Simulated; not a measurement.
# Te_C in SiC (F-43m), charge 0

One charge state (0) of a substitutional impurity in SiC (F-43m), run in a cell of 54 host atoms with 1 C taken out and 1 Te put in.

Calculated with an electronic-structure code; plane-wave PAW DFT, r2SCAN; relaxation and single points of a defect supercell.

**1. The structure**

The cell holds 54 atoms: 27 Si, 26 C and 1 Te. Cell: a = 9.242 Å, b = 9.242 Å, c = 9.242 Å, α = 60.0°, β = 60.0°, γ = 60.0°. It derives from SiC (space group F-43m). Nearest the centre at fractional (0.417, 0.417, 0.417): Te28 at 0.00 Å, Si29 at 1.89 Å, Si33 at 1.89 Å, Si45 at 1.89 Å, Si27 at 1.89 Å, C46 at 3.08 Å, C34 at 3.08 Å, C16 at 3.08 Å.

Structure file:

```xyz
54
Lattice="0.0000 6.5349 6.5349 6.5349 0.0000 6.5349 6.5349 6.5349 0.0000" Properties=species:S:1:pos:R:3 pbc="T T T"
Si    0.0000    0.0000    0.0000
C     1.0891    1.0891    1.0891
Si    2.1783    2.1783    0.0000
C     3.2674    3.2674    1.0891
Si    4.3566    4.3566    0.0000
C     5.4457    5.4457    1.0891
Si    2.1783    0.0000    2.1783
C     3.2674    1.0891    3.2674
Si    4.3566    2.1783    2.1783
C     5.4457    3.2674    3.2674
Si    6.5349    4.3566    2.1783
C     7.6240    5.4457    3.2674
Si    4.3566    0.0000    4.3566
C     5.4457    1.0891    5.4457
Si    6.5349    2.1783    4.3566
C     7.6240    3.2674    5.4457
Si    8.7132    4.3566    4.3566
C     9.8023    5.4457    5.4457
Si    0.0000    2.1783    2.1783
C     1.0891    3.2674    3.2674
Si    2.1783    4.3566    2.1783
C     3.2674    5.4457    3.2674
Si    4.3566    6.5349    2.1783
C     5.4457    7.6240    3.2674
Si    2.1783    2.1783    4.3566
C     3.2674    3.2674    5.4457
Si    4.3566    4.3566    4.3566
Te    5.4457    5.4457    5.4457
Si    6.5349    6.5349    4.3566
C     7.6240    7.6240    5.4457
Si    4.3566    2.1783    6.5349
C     5.4457    3.2674    7.6240
Si    6.5349    4.3566    6.5349
C     7.6240    5.4457    7.6240
Si    8.7132    6.5349    6.5349
C     9.8023    7.6240    7.6240
Si    0.0000    4.3566    4.3566
C     1.0891    5.4457    5.4457
Si    2.1783    6.5349    4.3566
C     3.2674    7.6240    5.4457
Si    4.3566    8.7132    4.3566
C     5.4457    9.8023    5.4457
Si    2.1783    4.3566    6.5349
C     3.2674    5.4457    7.6240
Si    4.3566    6.5349    6.5349
C     5.4457    7.6240    7.6240
Si    6.5349    8.7132    6.5349
C     7.6240    9.8023    7.6240
Si    4.3566    4.3566    8.7132
C     5.4457    5.4457    9.8023
Si    6.5349    6.5349    8.7132
C     7.6240    7.6240    9.8023
Si    8.7132    8.7132    8.7132
C     9.8023    9.8023    9.8023
```

Screening for the image-charge correction: ε∞ = 7.06, ε0 = 10.43, computed on the host (DFPT, PBEsol, on the r2SCAN cell), and a cell off the functional's own equilibrium shifts the ionic part.

The cell's shortest repeat is 9.2 Å.

Spin is on, and the cell's moment is fixed at 2 μB.

**2. Relaxing the atoms, r2SCAN**

Random displacements of about 0.05 Å break the site symmetry at the start, so that the relaxation can reach a distorted minimum if there is one. Forces are taken on a 2×2×2 shifted mesh. The moment is locked at 2 μB to get this spin state; other moments, where tried, are runs of their own.

The input, q0_M2.relax/input.yaml:

```yaml
crystal:
  lattice:
    - [0.0, 2.17829624, 2.17829624]
    - [2.17829624, 0.0, 2.17829624]
    - [2.17829624, 2.17829624, 0.0]
  atoms:
    - { symbol: Si, position: [0.0, 0.0, 0.0] }
    - { symbol: C, position: [0.25, 0.25, 0.25] }
  supercell: [3, 3, 3]
  defects: [{ substitution: { at: 27, symbol: Te } }]
basis:
  ecutwfc: 500
  xc_grid: 2
hamiltonian:
  xc: r2scan
  pseudopotentials: { kind: paw, paw: { folder: soft_1 } }
kpoints:
  mp_grid: { grid: [2, 2, 2], shift: [0.5, 0.5, 0.5] }
magnetization:
  spin_polarized: true
  initial_magnetization: 2
  spin_locking: { lock_magnetization: hard }
scf:
  occupations: { method: fixed }
  max_iter: 100
output:
  forces: true
  charged_corrections: { epsilon: 7.06, static_epsilon: 10.43 }
relax:
  f_tol: 0.02
  max_steps: 80
  random_displacement: { amplitude: 0.05, seed: 2013 }
checkpoint:
  write: "../q0_M2.relax.run"
  compress: false
  write_wavefunctions: true
  write_every: 100000
```

Command:

```console
dft run input.yaml --threads 4 --pin off --max-ram 7536MiB --backend cpu --events-out ev --progress --plain --runs-dir out
```

Numbers of over 12 decimals in the logs are rounded to 6 here.

The program printed:

```text
[... repeated set-up lines and file paths are left out, and long positions are rounded to six places ...]
Warning: This run holds its total moment fixed (magnetization.spin_locking.lock_magnetization: hard) and mixes its density by anderson or broyden (scf.mixing.algorithm, typed or taken by auto). [...]
Engine: dft, aarch64-unknown-linux-gnu
Pseudopotentials: kind: paw
Pseudopotential: Si, paw, valence charge 4, recommended cutoff 500 eV (meta_gga), soft_1/Si.paw
Pseudopotential: C, paw, valence charge 4, recommended cutoff 500 eV (meta_gga), soft_1/C.paw
Pseudopotential: Te, paw, valence charge 16, recommended cutoff 500 eV (meta_gga), soft_1/Te.paw
Functional definition: r2SCAN
  parameter k0 = 0.174
  parameter k1 = 0.065
  parameter a1 = 4.9479
  exchange = r2scan_x(k0 = k0, k1 = k1, a1 = a1)
  correlation = r2scan_c
Crystal: 54 atoms, lattice volume = 558.142 Å³
Basis set: ecut = 500 eV, 14163 PW (Γ), exchange–correlation on 144×144×144 points (8 copies of the dense FFT grid, shifted against one another)
Bands: 169, of which v1, the nominal top of the filled ones, is band 114 counted from 1 (113 counted from 0)
Symmetry: 1 space group operations
k-points: 4 of 8 (time reversal used)
Non-local potential: Si, projectors of the file, l = 0: 2, l = 1: 2, l = 2: 1
Non-local potential: C, projectors of the file, l = 0: 2, l = 1: 2, l = 2: 1
Non-local potential: Te, projectors of the file, l = 0: 2, l = 1: 2, l = 2: 2, l = 3: 1
PAW form: soft (Blöchl's): semilocal exchange-correlation on the pseudo side does not see the compensation charge
PAW frozen core: Si, regenerated for the run's functional (the file was generated under x = pbe(κ = 0.804, μ = 0.219515), c = pbe(β = 0.066725))
PAW frozen core: C, regenerated for the run's functional (the file was generated under x = pbe(κ = 0.804, μ = 0.219515), c = pbe(β = 0.066725))
PAW frozen core: Te, regenerated for the run's functional (the file was generated under x = pbe(κ = 0.804, μ = 0.219515), c = pbe(β = 0.066725))
PAW one-centre angular grid: Si, 302 points (default); XC on 160 Gauss nodes
PAW one-centre angular grid: C, 302 points (default); XC on 219 of its mesh's 2255 points in the sphere
PAW one-centre angular grid: Te, 590 points (default); XC on 160 Gauss nodes
Initial density: superposition of atomic densities (chi_scale 0.1, normalization cell)
Starting moments: Σ|m| = 2 μB on 54 of 54 sites
Initial wavefunctions: pseudopotential atomic-orbital guess
Functional: x = r2scan, c = r2scan; τ floored in thin density (d = 2e-4 eV/Å³)
SCF iter   1: F=—  HF=-30817.950639 eV  |F-HF|=—  |Δ(HF+E_count)|=         —  Δρ=7.26e-2 (↑7.05e-2 ↓7.26e-2)  dr2=1.46e2  dr2_τ=3.71e0  dr2_m=3.13e-2  M=2.000 μB ∫|m|=2.000 μB  β_m=1.20  ethr=3.10e-3  ⟨swp⟩=5.8  Hψ=4692  notcnv=0  defer=406
preconditioner: auto → Resta (q_TF=auto, 2.350 Å⁻¹)  ε∞=3.9  [insulator: Δε(μ)=0.036 eV  Ē_g=13.720 eV  n_scr=112 (ndim 8)  ℏωp=23.2 eV  f_vac=0.000  ε∞_Penn≈3.9]
spin=Collinear: Resta preconditioning applied to the charge; magnetization (m = ρ↑ − ρ↓) channel mixes plain (no charge-response kernel on spin).
SCF iter   2: F=—  HF=-30790.338053 eV  |F-HF|=—  |Δ(HF+E_count)|=    2.76e1  Δρ=4.18e-2 (↑4.18e-2 ↓4.17e-2)  dr2=4.70e1  dr2_τ=1.95e-1  dr2_m=2.32e-3  M=2.000 μB ∫|m|=2.034 μB  β_m=1.20  ethr=3.10e-3  ⟨swp⟩=3.4  Hψ=2384  notcnv=0  defer=410  κ⁻¹=1.0e0(r=1)
SCF iter   3: F=—  HF=-30781.586863 eV  |F-HF|=—  |Δ(HF+E_count)|=    8.75e0  Δρ=1.60e-2 (↑1.60e-2 ↓1.60e-2)  dr2=3.99e0  dr2_τ=1.73e-2  dr2_m=3.93e-4  M=2.000 μB ∫|m|=2.083 μB  β_m=1.20  ethr=3.10e-3  ⟨swp⟩=3.4  Hψ=2387  notcnv=0  defer=411  κ⁻¹=5.9e-2(r=2)
SCF iter   4: F=—  HF=-30781.969523 eV  |F-HF|=—  |Δ(HF+E_count)|=   3.83e-1  Δρ=1.06e-2 (↑1.06e-2 ↓1.06e-2)  dr2=1.52e0  dr2_τ=7.43e-3  dr2_m=3.82e-5  M=2.000 μB ∫|m|=2.081 μB  β_m=1.20  ethr=1.75e-3  ⟨swp⟩=3.0  Hψ=1786  notcnv=0  defer=423  κ⁻¹=3.9e-3(r=3)
SCF iter   5: F=—  HF=-30782.218094 eV  |F-HF|=—  |Δ(HF+E_count)|=   2.49e-1  Δρ=1.35e-3 (↑1.31e-3 ↓1.35e-3)  dr2=4.75e-2  dr2_τ=4.53e-4  dr2_m=1.39e-4  M=2.000 μB ∫|m|=2.071 μB  β_m=1.20  ethr=6.65e-4  ⟨swp⟩=3.5  Hψ=1878  notcnv=0  defer=424  κ⁻¹=7.5e-5(r=4)
SCF iter   6: F=—  HF=-30782.213307 eV  |F-HF|=—  |Δ(HF+E_count)|=   4.79e-3  Δρ=8.82e-4 (↑8.82e-4 ↓8.79e-4)  dr2=1.70e-2  dr2_τ=8.37e-5  dr2_m=1.52e-5  M=2.000 μB ∫|m|=2.070 μB  β_m=1.20  ethr=2.08e-5  ⟨swp⟩=3.5  Hψ=2097  notcnv=0  defer=424  κ⁻¹=7.4e-5(r=5)
SCF iter   7: F=—  HF=-30782.215815 eV  |F-HF|=—  |Δ(HF+E_count)|=   2.51e-3  Δρ=3.55e-4 (↑3.55e-4 ↓3.38e-4)  dr2=1.96e-3  dr2_τ=9.61e-6  dr2_m=1.47e-5  M=2.000 μB ∫|m|=2.069 μB  β_m=1.20  ethr=7.47e-6  ⟨swp⟩=3.9  Hψ=1925  notcnv=0  defer=424  κ⁻¹=4.9e-6(r=6)
SCF iter   8: F=—  HF=-30782.215949 eV  |F-HF|=—  |Δ(HF+E_count)|=   1.34e-4  Δρ=2.28e-4 (↑2.28e-4 ↓2.15e-4)  dr2=7.77e-4  dr2_τ=3.88e-6  dr2_m=4.27e-6  M=2.000 μB ∫|m|=2.070 μB  β_m=1.20  ethr=8.58e-7  ⟨swp⟩=2.0  Hψ=2068  notcnv=0  defer=424  κ⁻¹=2.7e-6(r=7)
SCF iter   9: F=—  HF=-30782.216229 eV  |F-HF|=—  |Δ(HF+E_count)|=   2.80e-4  Δρ=4.20e-5 (↑4.20e-5 ↓4.11e-5)  dr2=2.81e-5  dr2_τ=2.90e-7  dr2_m=1.50e-6  M=2.000 μB ∫|m|=2.070 μB  β_m=1.20  ethr=3.41e-7  ⟨swp⟩=2.0  Hψ=1885  notcnv=0  defer=424  κ⁻¹=3.2e-7(r=8)
SCF iter  10: F=—  HF=-30782.216239 eV  |F-HF|=—  |Δ(HF+E_count)|=   9.84e-6  Δρ=2.22e-5 (↑2.04e-5 ↓2.22e-5)  dr2=7.17e-6  dr2_τ=3.68e-8  dr2_m=7.90e-8  M=2.000 μB ∫|m|=2.070 μB  β_m=1.20  ethr=4.39e-9  ⟨swp⟩=5.0  Hψ=4424  notcnv=0  κ⁻¹=1.4e-7(r=8)
SCF iter  11: F=—  HF=-30782.216237 eV  |F-HF|=—  |Δ(HF+E_count)|=   2.52e-6  Δρ=1.16e-5 (↑1.16e-5 ↓1.09e-5)  dr2=1.95e-6  dr2_τ=1.06e-8  dr2_m=2.77e-8  M=2.000 μB ∫|m|=2.070 μB  β_m=1.20  ethr=3.15e-9  ⟨swp⟩=4.0  Hψ=3880  notcnv=0  κ⁻¹=4.4e-7(r=8)
SCF iter  12: F=-30782.216237 eV  HF=-30782.216237 eV  |F-HF|=1.45e-7  |Δ(HF+E_count)|=   1.99e-7  Δρ=4.62e-6 (↑4.62e-6 ↓4.48e-6)  dr2=3.09e-7  dr2_τ=2.40e-9  dr2_m=2.74e-9  M=2.000 μB ∫|m|=2.070 μB  ethr=8.55e-10  ⟨swp⟩=3.0  Hψ=3168  notcnv=0
SCF 1 converged in 12 iterations: F = -30782.216237 eV  dr2 = 3.09e-7
  greatest PAW one-centre occupation: 0.999 electrons in one spin orbital (limit 2), on the Te atom at site 27 (counted from 0), in its partial waves of l = 2
relax step   1: F+E_penalty+E_count = -30782.21623667 eV  Δ(F+E_penalty+E_count) = +0.000e0 eV  max|allowed force component| = 1.401e1 eV/Å  Δτ_max = 0.0000 Å  (12 SCF iters, dr2 threshold 1.00e-5 eV, accepted)
[... the SCF cycles and remarks between the steps are left out from here to the last step ...]
[...]
relax step   8: F+E_penalty+E_count = -30800.04479731 eV  Δ(F+E_penalty+E_count) = +6.010e-2 eV  max|allowed force component| = 5.461e-1 eV/Å  Δτ_max = 0.0646 Å  (11 SCF iters, dr2 threshold 4.84e-7 eV, rejected (line search))
relax step   9: F+E_penalty+E_count = -30800.10745219 eV  Δ(F+E_penalty+E_count) = -2.555e-3 eV  max|allowed force component| = 3.979e-2 eV/Å  Δτ_max = 0.0152 Å  (11 SCF iters, accepted)
relax step  10: F+E_penalty+E_count = -30800.10794922 eV  Δ(F+E_penalty+E_count) = -4.970e-4 eV  max|allowed force component| = 2.446e-2 eV/Å  Δτ_max = 0.0135 Å  (9 SCF iters, accepted)
SCF iter   1: F=—  HF=-30800.108244 eV  |F-HF|=—  |Δ(HF+E_count)|=         —  Δρ=5.03e-5 (↑4.94e-5 ↓5.03e-5)  dr2=7.10e-5  dr2_τ=1.24e-5  dr2_m=4.24e-7  M=2.000 μB ∫|m|=2.086 μB  β_m=1.20  ethr=1.73e-7  ⟨swp⟩=4.9  Hψ=2670  notcnv=0  defer=424
SCF iter   2: F=—  HF=-30800.108036 eV  |F-HF|=—  |Δ(HF+E_count)|=   2.08e-4  Δρ=3.52e-5 (↑3.52e-5 ↓3.47e-5)  dr2=3.11e-5  dr2_τ=3.29e-8  dr2_m=3.02e-8  M=2.000 μB ∫|m|=2.086 μB  β_m=1.20  ethr=3.11e-8  ⟨swp⟩=2.8  Hψ=2058  notcnv=0  defer=416  κ⁻¹=1.0e0(r=1)
SCF iter   3: F=—  HF=-30800.108030 eV  |F-HF|=—  |Δ(HF+E_count)|=   5.87e-6  Δρ=1.72e-5 (↑1.68e-5 ↓1.72e-5)  dr2=6.06e-6  dr2_τ=1.20e-8  dr2_m=2.22e-8  M=2.000 μB ∫|m|=2.086 μB  β_m=1.20  ethr=1.37e-8  ⟨swp⟩=2.1  Hψ=1473  notcnv=0  defer=416  κ⁻¹=2.0e-1(r=2)
SCF iter   4: F=—  HF=-30800.108029 eV  |F-HF|=—  |Δ(HF+E_count)|=   3.78e-7  Δρ=7.56e-6 (↑7.56e-6 ↓7.36e-6)  dr2=1.65e-6  dr2_τ=2.78e-9  dr2_m=8.45e-9  M=2.000 μB ∫|m|=2.086 μB  β_m=1.20  ethr=2.66e-9  ⟨swp⟩=2.0  Hψ=1581  notcnv=0  defer=416  κ⁻¹=8.9e-3(r=3)
SCF iter   5: F=—  HF=-30800.108029 eV  |F-HF|=—  |Δ(HF+E_count)|=   8.70e-8  Δρ=4.12e-6 (↑3.69e-6 ↓4.12e-6)  dr2=2.79e-7  dr2_τ=1.24e-9  dr2_m=8.54e-9  M=2.000 μB ∫|m|=2.086 μB  β_m=1.20  ethr=7.26e-10  ⟨swp⟩=2.0  Hψ=1743  notcnv=0  defer=416  κ⁻¹=2.9e-3(r=4)
SCF iter   6: F=—  HF=-30800.108029 eV  |F-HF|=—  |Δ(HF+E_count)|=   1.05e-7  Δρ=1.57e-6 (↑1.57e-6 ↓1.41e-6)  dr2=4.67e-8  dr2_τ=1.80e-10  dr2_m=1.65e-9  M=2.000 μB ∫|m|=2.086 μB  β_m=1.20  ethr=4.39e-11  ⟨swp⟩=4.6  Hψ=3976  notcnv=0  κ⁻¹=3.0e-4(r=5)
SCF iter   7: F=-30800.108029 eV  HF=-30800.108029 eV  |F-HF|=2.00e-9  |Δ(HF+E_count)|=   5.70e-9  Δρ=1.00e-6 (↑1.00e-6 ↓9.24e-7)  dr2=2.10e-8  dr2_τ=5.87e-11  dr2_m=1.92e-10  M=2.000 μB ∫|m|=2.086 μB  ethr=2.05e-11  ⟨swp⟩=3.6  Hψ=3266  notcnv=0
SCF 11 converged in 7 iterations: F = -30800.108029 eV  dr2 = 2.10e-8
relax step  11: F+E_penalty+E_count = -30800.10802948 eV  Δ(F+E_penalty+E_count) = -8.026e-5 eV  max|allowed force component| = 9.112e-3 eV/Å  Δτ_max = 0.0017 Å  (7 SCF iters, accepted)
NSCF: frozen V_eff on 4 k-points
the band table was solved once a step of the walk had ended and its energy, with any forces and stress, was formed, with the checks that follow a solve (7889 applications of the Hamiltonian). They found nothing against the state; [...]
iter 1 solved again at ethr=9.20e-12 eV; its pass at ethr=3.10e-3 eV (dr2=2.10e-8 eV) is discarded
SCF iter   1: F=—  HF=-30800.108029 eV  |F-HF|=—  |Δ(HF+E_count)|=         —  Δρ=1.00e-6 (↑1.00e-6 ↓9.23e-7)  dr2=2.10e-8  dr2_τ=5.87e-11  dr2_m=1.92e-10  M=2.000 μB ∫|m|=2.086 μB  β_m=1.20  ethr=9.20e-12  ⟨swp⟩=1.0  Hψ=3776  notcnv=0
SCF iter   2: F=-30800.108029 eV  HF=-30800.108029 eV  |F-HF|=4.73e-11  |Δ(HF+E_count)|=   1.10e-9  Δρ=7.08e-7 (↑7.08e-7 ↓7.07e-7)  dr2=1.13e-8  dr2_τ=3.38e-11  dr2_m=6.16e-12  M=2.000 μB ∫|m|=2.086 μB  ethr=9.19e-12  ⟨swp⟩=3.0  Hψ=2489  notcnv=0
SCF 12 converged in 2 iterations: F = -30800.108029 eV  dr2 = 1.13e-8
NSCF: frozen V_eff on 4 k-points
the band table was solved once a step of the walk had ended and its energy, with any forces and stress, was formed, with the checks that follow a solve (5045 applications of the Hamiltonian). They found nothing against the state; [...]
SCF converged after 2 iterations
Stability not checked: this state was not tested for a lower state beside it, because the mixer in use, unlike msr1, does not test its closes by its own steps (another_mixer; see scf.mixing.algorithm and scf.lower_state_search)
Magnetization: 2.0000 μB (115.0000 up, 113.0000 down)
Absolute magnetization: 2.0883 μB (∫|ρ↑−ρ↓|, with the PAW one-centre terms)
Spin contamination: 0.0101 ħ² per cell (⟨S²⟩ above its minimum at these occupations)
Per-site moments (μB) at R_I (Å): [(0.00399437, 0.775972), (0.00912136, 0.775972), (0.010677, 0.763302), [... 51 left out ...]
Free energy (F): -30800.108029 eV
Harris-Foulkes:  -30800.108029 eV  (|F-HF|=4.73e-11)
Internal energy: -30800.108029 eV  (E = F + TS)
E sigma→0 (E₀):  -30800.108029 eV
Fermi energy:    12.189093 (↑ 12.432373, ↓ 10.124690) eV
--- Per-component energies (eV) ---
  E_band       = 538.933129
  E_kinetic    = 3739.360578
  E_local      = -4218.406296  (includes V_loc(G=0)·N_el)
  E_nonlocal   = 1241.710273
  E_hartree    = 1767.211242
  E_xc         = -2819.327271
  E_vxc        = -3245.811984  (∫ρ·V_xc dr)
  E_paw        = -21339.053029  (= ΣΔE_a)
  E_vpaw       = -664.664562  (= ΣTr[D̂ρ^β])
  E_aug_tail   = 0.000402  (compensation charges beyond the density's cutoff)
  E_vtau       = 152.322176  (kinetic-family band-sum trace: ∫τ·v_τ [+ j·A + Jᵃ·Aᵃ] dr)
  E_ewald      = -9169.180988
  E_core_change = -2.422941  (= ΣΔE_core)
  E_smearing   = -0.000000  (= −TS)
  E_closure    = -0.000000  (closes the sum)
  Σ components = -30800.108029   (vs F -30800.108029, Δ=0.00e0)
--- Forces (eV/Å), atoms counted from 1 ---
  atom   1  Si    -0.00011023     0.00119471     0.00110608
  atom   2  C     -0.00027595     0.00195388    -0.00258606
  [... 9 atoms left out ...]
  atom  12  C      0.00168270    -0.00297275     0.00045525
  [... 3 atoms left out ...]
  atom  16  C      0.00078634    -0.00031865     0.00286847
  [... 10 atoms left out ...]
  atom  27  Si    -0.00066265    -0.00207667     0.00036460
  atom  28  Te     0.00902098     0.00135169     0.00738805
  atom  29  Si     0.00376579     0.00129728     0.00373859
  atom  30  C     -0.00246276    -0.00340992     0.00276373
  [... 2 atoms left out ...]
  atom  33  Si    -0.00242480     0.00419241    -0.00111951
  atom  34  C     -0.00215158    -0.00282890    -0.00200050
  [... 10 atoms left out ...]
  atom  45  Si     0.00494255    -0.00055265     0.00283616
  atom  46  C     -0.00162930    -0.00252542    -0.00156456
  [... 8 atoms left out ...]
  max |Σ_I F_I| component: 4.54e-3 eV/Å
--- Band table (eV; the first three rows and the last of 8) ---
  k-point 0 ↑: bands = ["-27.1508", "-27.1312", "-27.1079", "-27.0835", [... 161 left out ...] "18.6303", "18.8269", "18.8375", "18.9426"]
  k-point 1 ↑: bands = ["-27.1508", "-27.1312", "-27.1079", "-27.0835", [... 161 left out ...] "18.6314", "18.6628", "18.7099", "18.7647"]
  [... further k-points left out ...]
--- Relaxed structure (11 steps of the walk, 10 accepted, 0 SCFs on fresh bases) ---
  F+E_penalty+E_count = -30800.10802948 eV   max|allowed force component| = 9.112e-3 eV/Å
  atoms:
    - { symbol: Si, position: [-0.000471, 0.000434, 0.000743] }
    - { symbol: C, position: [0.081980, 0.084847, 0.083171] }
    [... 9 atoms left out ...]
    - { symbol: C, position: [0.077409, 0.417490, 0.755614] }
    [... 3 atoms left out ...]
    - { symbol: C, position: [0.074552, 0.754032, 0.420186] }
    [... 10 atoms left out ...]
    - { symbol: Si, position: [0.308742, 0.308551, 0.309957] }
    - { symbol: Te, position: [0.409683, 0.421822, 0.410844] }
    - { symbol: Si, position: [0.316939, 0.316432, 0.718490] }
    - { symbol: C, position: [0.416921, 0.417031, 0.756507] }
    [... 2 atoms left out ...]
    - { symbol: Si, position: [0.310716, 0.735057, 0.311939] }
    - { symbol: C, position: [0.418402, 0.754511, 0.419611] }
    [... 10 atoms left out ...]
    - { symbol: Si, position: [0.717329, 0.316412, 0.318138] }
    - { symbol: C, position: [0.755293, 0.417042, 0.418138] }
    [... 8 atoms left out ...]
```

Run time: 9.7 min. Hardware: 4 threads of Arm Neoverse V2, shared host; peak memory 3.3 GiB.

The steps of the relaxation:

```csv
step,energy less that of the first step (eV),largest force component (eV/Å)
1,0.0000,14.0129
2,-12.4385,5.8878
3,-17.2247,1.9919
4,-17.7547,0.7839
5,-17.8585,0.2648
6,-17.8828,0.2265
7,-17.8887,0.0706
8,-17.8286,0.5461
9,-17.8912,0.0398
10,-17.8917,0.0245
11,-17.8918,0.0091
```

Relaxation step 8 was tried and not accepted.

The atoms that moved most (Å, from the sites as typed, ahead of the random displacement, the mean shift of all atoms taken out):

```csv
atom,dx,dy,dz,length
Si27,-0.322,-0.314,-0.322,0.553
Si33,0.300,-0.288,0.300,0.513
Si45,-0.217,0.231,0.221,0.386
Si29,0.221,0.231,-0.217,0.386
Te28,-0.012,-0.085,-0.011,0.086
C26,-0.042,-0.038,0.037,0.068
C10,0.037,-0.038,-0.042,0.068
C22,-0.040,0.036,-0.040,0.067
```

The largest force component ends at 0.0091 eV/Å, within the tolerance of 0.02 eV/Å. The energy fell by 17.89 eV, counted from the randomly displaced start.

Neighbours of Te28 at the end:

```csv
atom,distance (Å)
Si29,2.323
Si45,2.323
Si33,2.365
Si27,2.379
C26,3.070
C10,3.070
C32,3.084
C16,3.085
C22,3.123
C44,3.129
C12,3.130
```

(Continued in part 2 of 2.)

[Logs are printed without paths, hosts, clocks, repeated set-up lines and the standing remarks that a program may print on its own settings, such as how far it seeks lower states.]

[Hosts, paths, dates, database ids (printed as entryN), source tags and the programs' standing remarks are cut or masked in the printed files.]

[A defect's name tells the site on which it was built; relaxed atoms can leave that site.]

[For some hosts the program warned that the k-mesh of the response run may be too coarse for force constants and the static dielectric constant; such warnings are not shown here.]
